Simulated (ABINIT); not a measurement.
# Beyond one shot: TiO2 (Rutile), part 3 of 3

Wanted: G0W0 and self-consistent gaps of TiO2 (Rutile), with the cost of the cycles.

ABINIT 10.8.3; PBE and many-body steps on it, plane waves. Known limits of the many-body steps: not at the basis limit; coarse k mesh.

So far. Step 8 (evGW0, cycle 4): Against the cycle before, the gap moves by +0.005 eV. Step 11 (evGW, cycle 1): Against G0W0 in ABINIT (4×4×4 mesh, 92 bands, screening to 103.4 eV, Godby-Needs plasmon pole), the gap moves by +0.643 eV.

## (13) Screening, 4×4×4 mesh, 92 bands, screening to 103.4 eV

This step: RPA screening on PBE from quasiparticle energies, plane waves, norm-conserving pseudopotentials.

The input, run.abi:

```
acell 3*1.0 Angstrom
rprim 
  4.592200000000 0.000000000000 0.000000000000
  0.000000000000 4.592200000000 0.000000000000
  0.000000000000 0.000000000000 2.957400000000
ntypat 2
znucl 22 8
natom 6
typat 1 1 2 2 2 2
xred 
  0.000000000000 0.000000000000 0.000000000000
  0.500000000000 0.500000000000 0.500000000000
  0.304960000000 0.304960000000 0.000000000000
  0.195040000000 0.804960000000 0.500000000000
  0.695040000000 0.695040000000 0.000000000000
  0.804960000000 0.195040000000 0.500000000000
pp_dirpath "pseudos"
pseudos "Ti.upf, O.upf"
ecut 38
ngkpt 4 4 4
nshiftk 1
shiftk 0 0 0
kptopt 1
chksymbreak 0
istwfk *1
occopt 1
irdwfk 1
optdriver 3
nband 92
ecuteps 3.8
inclvkb 2
awtr 1
symchi 1
irdqps 1
gwcalctyp 10
nqptdm 17
qptdm 
  0.2500000000 0.0000000000 0.0000000000
  0.5000000000 0.0000000000 0.0000000000
  0.2500000000 0.2500000000 0.0000000000
  0.5000000000 0.2500000000 0.0000000000
  0.5000000000 0.5000000000 0.0000000000
  0.0000000000 0.0000000000 0.2500000000
  0.2500000000 0.0000000000 0.2500000000
  0.5000000000 0.0000000000 0.2500000000
  0.2500000000 0.2500000000 0.2500000000
  0.5000000000 0.2500000000 0.2500000000
  0.5000000000 0.5000000000 0.2500000000
  0.0000000000 0.0000000000 0.5000000000
  0.2500000000 0.0000000000 0.5000000000
  0.5000000000 0.0000000000 0.5000000000
  0.2500000000 0.2500000000 0.5000000000
  0.5000000000 0.2500000000 0.5000000000
  0.5000000000 0.5000000000 0.5000000000
indata_prefix "in"
outdata_prefix "out"
tmpdata_prefix "tmp"
```

The input, mrgscr.stdin:

```
2
merged
q0_SCR
out_SCR
1
```

Launch:

```sh
$ OMP_NUM_THREADS=1 mpirun -n 4 abinit run.abi > log; mrgscr < mrgscr.stdin
```

Numbers of over 12 decimals in the logs are rounded to 6 here.

Log:

```text
.Version 10.8.3 of ABINIT. v10.8.2 released Aug 2026.

 Symmetries : space group P4_2/m n m (#136); Bravais tP (primitive tetrag.)
[... echo of the input left out ...]
== DATASET  1 ==================================================================
-   mpi_nproc: 4, omp_nthreads: 1 (-1 if OMP is not activated)

--- !DatasetInfo
iteration_state: {dtset: 1, }
dimensions: {natom: 6, nkpt: 18, mband: 92, nsppol: 1, nspinor: 1, nspden: 1, mpw: 4748, }
cutoff_energies: {ecut:  38.0, pawecutdg:  -1.0, }
[...]
q-point number  1        q = ( 0.250000, 0.000000, 0.000000) [r.l.u.]
--------------------------------------------------------------------------------
[... chi0 elements left out ...]
  Average fulfillment of the sum rule on Im[epsilon] for q-point    2 :     68.12  [%]

--------------------------------------------------------------------------------
  q-point number  2        q = ( 0.500000, 0.000000, 0.000000) [r.l.u.]
--------------------------------------------------------------------------------
[... chi0 elements left out ...]
  Average fulfillment of the sum rule on Im[epsilon] for q-point    3 :     62.21  [%]

 [... 15 further q-points ...]
```

It took 2.1 min on 4 MPI ranks of Arm Neoverse V1, shared host; peak memory 1.6 GiB; 8.5 min of CPU time.

This step gave:

```yaml
plasma_frequency: 32.58 eV
plane_waves_in_the_screening_matrix: 145
```

This screening reads the quasiparticle levels of the cycle before.

## (14) evGW, cycle 2

This step: evGW on PBE, plane waves, norm-conserving pseudopotentials.

run.abi, as its differences from that of step 13:

```diff
@@ -27,12 +27,10 @@
 irdwfk 1
-optdriver 3
+optdriver 4
 nband 92
-ecuteps 3.8
-inclvkb 2
-awtr 1
-symchi 1
-irdqps 1
 gwcalctyp 10
-nqptdm 17
-qptdm 
+ecutsigx 38
+symsigma 1
+nkptgw 18
+kptgw 
+  0.0000000000 0.0000000000 0.0000000000
   0.2500000000 0.0000000000 0.0000000000
@@ -54,2 +52,25 @@
   0.5000000000 0.5000000000 0.5000000000
+bdgw 
+  13 30
+  13 30
+  13 30
+  13 30
+  13 30
+  13 30
+  13 30
+  13 30
+  13 30
+  13 30
+  13 30
+  13 30
+  13 30
+  13 30
+  13 30
+  13 30
+  13 30
+  13 30
+ecuteps 3.8
+irdscr 1
+ppmodel 1
+irdqps 1
 indata_prefix "in"
```

Launch:

```sh
$ OMP_NUM_THREADS=1 mpirun -n 4 abinit run.abi > log
```

Log:

```text
.Version 10.8.3 of ABINIT. v10.8.2 released Aug 2026.

 Symmetries : space group P4_2/m n m (#136); Bravais tP (primitive tetrag.)
[... echo of the input left out ...]
== DATASET  1 ==================================================================
-   mpi_nproc: 4, omp_nthreads: 1 (-1 if OMP is not activated)

--- !DatasetInfo
iteration_state: {dtset: 1, }
dimensions: {natom: 6, nkpt: 18, mband: 92, nsppol: 1, nspinor: 1, nspden: 1, mpw: 4748, }
cutoff_energies: {ecut:  38.0, pawecutdg:  -1.0, }
[...]
.  kptgw no:  3; Maximum DeltaE = (  -0.022  -0.000) for band index:  1
[...]
.  kptgw no: 17; Maximum DeltaE = (  -0.030   0.000) for band index:  1
.  kptgw no: 18; Maximum DeltaE = (  -0.024  -0.000) for band index: 18

== END DATASET(S) ==============================================================
================================================================================

 -outvars: echo values of variables after computation  --------
           etotal      0.0000000000E+00
            nband          92
             nkpt          18
          spgroup         136
 [... the other variables as echoed above ...]

 Calculation completed.
```

The job ended after 5.9 min (4 MPI ranks; peak memory 2.6 GiB; 24 min of CPU time).

This step gave:

```
quasiparticle gap on the mesh                         : 4.091 eV
gap of the density functional on the mesh             : 1.917 eV
k of the valence top                                  : 0, 0, 0
k of the conduction bottom                            : 0.5, 0, 0.5
least direct quasiparticle gap on the computed points : 4.145 eV
```

Against the cycle before, the gap moves by +0.063 eV.

## (15) Screening, 4×4×4 mesh, 92 bands, screening to 103.4 eV

This step: RPA screening on PBE, plane waves, norm-conserving pseudopotentials.

The input, run.abi:

```
acell 3*1.0 Angstrom
rprim 
  4.592200000000 0.000000000000 0.000000000000
  0.000000000000 4.592200000000 0.000000000000
  0.000000000000 0.000000000000 2.957400000000
ntypat 2
znucl 22 8
natom 6
typat 1 1 2 2 2 2
xred 
  0.000000000000 0.000000000000 0.000000000000
  0.500000000000 0.500000000000 0.500000000000
  0.304960000000 0.304960000000 0.000000000000
  0.195040000000 0.804960000000 0.500000000000
  0.695040000000 0.695040000000 0.000000000000
  0.804960000000 0.195040000000 0.500000000000
pp_dirpath "pseudos"
pseudos "Ti.upf, O.upf"
ecut 38
ngkpt 4 4 4
nshiftk 1
shiftk 0 0 0
kptopt 1
chksymbreak 0
istwfk *1
occopt 1
irdwfk 1
optdriver 3
nband 92
ecuteps 3.8
inclvkb 2
awtr 1
symchi 1
gwcalctyp 10
mbpt_sciss 2.389 eV
nqptdm 1
qptdm 
  0 0 0
indata_prefix "in"
outdata_prefix "out"
tmpdata_prefix "tmp"
```

Log:

```text
.Version 10.8.3 of ABINIT. v10.8.2 released Aug 2026.

 Symmetries : space group P4_2/m n m (#136); Bravais tP (primitive tetrag.)
[... echo of the input left out ...]
== DATASET  1 ==================================================================
-   mpi_nproc: 4, omp_nthreads: 1 (-1 if OMP is not activated)

--- !DatasetInfo
iteration_state: {dtset: 1, }
dimensions: {natom: 6, nkpt: 18, mband: 92, nsppol: 1, nspinor: 1, nspden: 1, mpw: 4748, }
cutoff_energies: {ecut:  38.0, pawecutdg:  -1.0, }
[...]
[... chi0 elements left out ...]
 For q-point:  0.000010 0.000020 0.000030
  dielectric constant =   6.1798
  dielectric constant without local fields =   6.3898

  Average fulfillment of the sum rule on Im[epsilon] for q-point    1 :     55.08  [%]
[... wings left out ...]
== END DATASET(S) ==============================================================
================================================================================

 -outvars: echo values of variables after computation  --------
           etotal      0.0000000000E+00
            nband          92
             nkpt          18
          spgroup         136
 [... the other variables as echoed above ...]

 Calculation completed.
```

It took 31 s on 4 MPI ranks; peak memory 1.7 GiB.

Numbers from this step:

```yaml
eps_infinity_with_local_fields_on_this_mesh_along_the_program_s_q_direction: 6.180
the_same_without_local_fields: 6.390
plasma_frequency: 32.58 eV
plane_waves_in_the_screening_matrix: 145
```

This screening uses the functional's bands under a rigid shift, the mean opening of the cycle before.

## (16) Screening, 4×4×4 mesh, 92 bands, screening to 103.4 eV

This step: RPA screening on PBE from quasiparticle energies, plane waves, norm-conserving pseudopotentials.

run.abi, as its differences from that of step 15:

```diff
@@ -33,7 +33,23 @@
 symchi 1
+irdqps 1
 gwcalctyp 10
-mbpt_sciss 2.389 eV
-nqptdm 1
+nqptdm 17
 qptdm 
-  0 0 0
+  0.2500000000 0.0000000000 0.0000000000
+  0.5000000000 0.0000000000 0.0000000000
+  0.2500000000 0.2500000000 0.0000000000
+  0.5000000000 0.2500000000 0.0000000000
+  0.5000000000 0.5000000000 0.0000000000
+  0.0000000000 0.0000000000 0.2500000000
+  0.2500000000 0.0000000000 0.2500000000
+  0.5000000000 0.0000000000 0.2500000000
+  0.2500000000 0.2500000000 0.2500000000
+  0.5000000000 0.2500000000 0.2500000000
+  0.5000000000 0.5000000000 0.2500000000
+  0.0000000000 0.0000000000 0.5000000000
+  0.2500000000 0.0000000000 0.5000000000
+  0.5000000000 0.0000000000 0.5000000000
+  0.2500000000 0.2500000000 0.5000000000
+  0.5000000000 0.2500000000 0.5000000000
+  0.5000000000 0.5000000000 0.5000000000
 indata_prefix "in"
```

mrgscr.stdin is that of step 13.

Launch:

```sh
$ OMP_NUM_THREADS=1 mpirun -n 4 abinit run.abi > log; mrgscr < mrgscr.stdin
```

Log:

```text
.Version 10.8.3 of ABINIT. v10.8.2 released Aug 2026.

 Symmetries : space group P4_2/m n m (#136); Bravais tP (primitive tetrag.)
[... echo of the input left out ...]
== DATASET  1 ==================================================================
-   mpi_nproc: 4, omp_nthreads: 1 (-1 if OMP is not activated)

--- !DatasetInfo
iteration_state: {dtset: 1, }
dimensions: {natom: 6, nkpt: 18, mband: 92, nsppol: 1, nspinor: 1, nspden: 1, mpw: 4748, }
cutoff_energies: {ecut:  38.0, pawecutdg:  -1.0, }
[...]
q-point number  1        q = ( 0.250000, 0.000000, 0.000000) [r.l.u.]
--------------------------------------------------------------------------------
[... chi0 elements left out ...]
  Average fulfillment of the sum rule on Im[epsilon] for q-point    2 :     68.27  [%]

--------------------------------------------------------------------------------
  q-point number  2        q = ( 0.500000, 0.000000, 0.000000) [r.l.u.]
--------------------------------------------------------------------------------
[... chi0 elements left out ...]
  Average fulfillment of the sum rule on Im[epsilon] for q-point    3 :     62.33  [%]

 [... 15 further q-points ...]
```

Wall time 2.1 min (4 MPI ranks); peak memory 1.6 GiB.

Numbers from this step:

```yaml
plasma_frequency: 32.58 eV
plane_waves_in_the_screening_matrix: 145
```

This screening reads the quasiparticle levels of the cycle before.

## (17) evGW, cycle 3

This step: evGW on PBE, plane waves, norm-conserving pseudopotentials.

run.abi, as its differences from that of step 16:

```diff
@@ -27,12 +27,10 @@
 irdwfk 1
-optdriver 3
+optdriver 4
 nband 92
-ecuteps 3.8
-inclvkb 2
-awtr 1
-symchi 1
-irdqps 1
 gwcalctyp 10
-nqptdm 17
-qptdm 
+ecutsigx 38
+symsigma 1
+nkptgw 18
+kptgw 
+  0.0000000000 0.0000000000 0.0000000000
   0.2500000000 0.0000000000 0.0000000000
@@ -54,2 +52,25 @@
   0.5000000000 0.5000000000 0.5000000000
+bdgw 
+  13 30
+  13 30
+  13 30
+  13 30
+  13 30
+  13 30
+  13 30
+  13 30
+  13 30
+  13 30
+  13 30
+  13 30
+  13 30
+  13 30
+  13 30
+  13 30
+  13 30
+  13 30
+ecuteps 3.8
+irdscr 1
+ppmodel 1
+irdqps 1
 indata_prefix "in"
```

Launch:

```sh
$ OMP_NUM_THREADS=1 mpirun -n 4 abinit run.abi > log
```

Log:

```text
.Version 10.8.3 of ABINIT. v10.8.2 released Aug 2026.

 Symmetries : space group P4_2/m n m (#136); Bravais tP (primitive tetrag.)
[... echo of the input left out ...]
== DATASET  1 ==================================================================
-   mpi_nproc: 4, omp_nthreads: 1 (-1 if OMP is not activated)

--- !DatasetInfo
iteration_state: {dtset: 1, }
dimensions: {natom: 6, nkpt: 18, mband: 92, nsppol: 1, nspinor: 1, nspden: 1, mpw: 4748, }
cutoff_energies: {ecut:  38.0, pawecutdg:  -1.0, }
[...]
.  kptgw no:  3; Maximum DeltaE = (  -0.007   0.000) for band index:  1
[...]
.  kptgw no: 17; Maximum DeltaE = (  -0.004  -0.000) for band index:  1
.  kptgw no: 18; Maximum DeltaE = (  -0.003  -0.000) for band index:  1

== END DATASET(S) ==============================================================
================================================================================

 -outvars: echo values of variables after computation  --------
           etotal      0.0000000000E+00
            nband          92
             nkpt          18
          spgroup         136
 [... the other variables as echoed above ...]

 Calculation completed.
```

The job ended after 5.9 min (4 MPI ranks; peak memory 2.6 GiB).

Numbers from this step:

```yaml
quasiparticle_gap_on_the_mesh: 4.101 eV
gap_of_the_density_functional_on_the_mesh: 1.917 eV
k_of_the_valence_top: 0, 0, 0
k_of_the_conduction_bottom: 0.5, 0, 0.5
least_direct_quasiparticle_gap_on_the_computed_points: 4.156 eV
```

Against the cycle before, the gap moves by +0.010 eV.

## (18) The runs together

Times are wall times on 4 MPI ranks of Arm Neoverse V1, shared host, good to a factor of about two. A run's time includes the screening step that it read.

```csv
run,mesh,bands,screening cutoff (eV),DFT gap (eV),gap on the mesh (eV),direct (eV),ε∞ used,time
G0W0,4×4×4,92,103.4,1.917,3.385,3.385,8.61,2.7 min
"evGW0, cycle 1",4×4×4,92,103.4,1.917,3.668,3.784,8.61,8.5 min
"evGW0, cycle 2",4×4×4,92,103.4,1.917,3.611,3.653,8.61,8.5 min
"evGW0, cycle 3",4×4×4,92,103.4,1.917,3.600,3.657,8.61,8.5 min
"evGW0, cycle 4",4×4×4,92,103.4,1.917,3.605,3.659,8.61,8.5 min
"evGW, cycle 1",4×4×4,92,103.4,1.917,4.028,4.085,6.53,8.5 min
"evGW, cycle 2",4×4×4,92,103.4,1.917,4.091,4.145,6.22,8.5 min
"evGW, cycle 3",4×4×4,92,103.4,1.917,4.101,4.156,6.18,8.5 min
```

## (19) Results

- G0W0: 3.385 eV
- evGW0, cycle 1: 3.668 eV
- evGW0, cycle 2: 3.611 eV
- evGW0, cycle 3: 3.600 eV
- evGW0, cycle 4: 3.605 eV
- evGW, cycle 1: 4.028 eV
- evGW, cycle 2: 4.091 eV
- evGW, cycle 3: 4.101 eV
- known limits: not at the basis limit; coarse k mesh

Only the bands that the input lists are updated; the others, empty or deep, keep the functional's energies or take a rigid shift. The evGW loop starts from the last levels of evGW0, so its cycles and time come on top of those. evGW0 ends at 3.61 eV, +0.22 eV from G0W0, after 4 cycles that took 24 min beside the first screening; the last moved the gap by 0.005 eV. evGW ends at 4.10 eV, +0.72 eV from G0W0, after 3 cycles that took 26 min beside the first screening; the last moved the gap by 0.010 eV. The first cycle of evGW0 takes the full correction, without the factor Z, so it overshoots the one-shot value. Against experiment, by evGW, cycle 3: the gap of 4.10 eV lies +1.07 eV from the measured 3.03 eV (kind not stated, quoted 2016); the gap of 4.10 eV lies +1.01 eV from the measured 3.09 ± 0.06 eV (indirect, on SiO2 (quartz particles), 2024); the gap of 4.10 eV lies +0.82 eV from the measured 3.28 eV (optical, 2023); the gap of 4.10 eV lies +1.05 eV from the measured 3.05 eV (kind not stated, quoted 2021). An exciton line or allowed optical edge lies below the quasiparticle gap by the binding energy; a forbidden edge can push the onset above it. These are gaps on the mesh, at modest bands and cutoff. The calculation has static nuclei and no excitons; a measured gap holds zero-point and thermal motion, which mostly lowers it. Bands and cutoff are finite, so the gap is not at the basis limit. The miss can reach some tenths of an eV and take either sign; the mesh is an error of its own. The 4×4×4 mesh is coarse for this cell, which bears on the long-range parts of exchange and screening. In the updated screening the q = 0 part is built from Kohn-Sham bands under a rigid shift, the other q from the quasiparticle levels.

[Paths, hosts, dates, memory and timing lines, banners, echoed tables and standing remarks are left out of the program output.]

[Logs are printed without paths, hosts, clocks, repeated set-up lines and the standing remarks that a program may print on its own settings, such as how far it seeks lower states.]

[Runs of the session that timed out or met a known fault of the program may be left out.]

[Hosts, paths, dates, database ids (printed as entryN), source tags and the programs' standing remarks are cut or masked in the printed files.]

[G0W0 gaps are taken among the corrected bands and points alone; a level outside them can change the order at an edge.]

[Where the unnamed code stands beside ABINIT at settings called matched, ABINIT's density can come from a denser mesh and the files from another edition; pairs whose starting gaps differed by over 0.03 eV were left out, so agreement reads better than it is.]
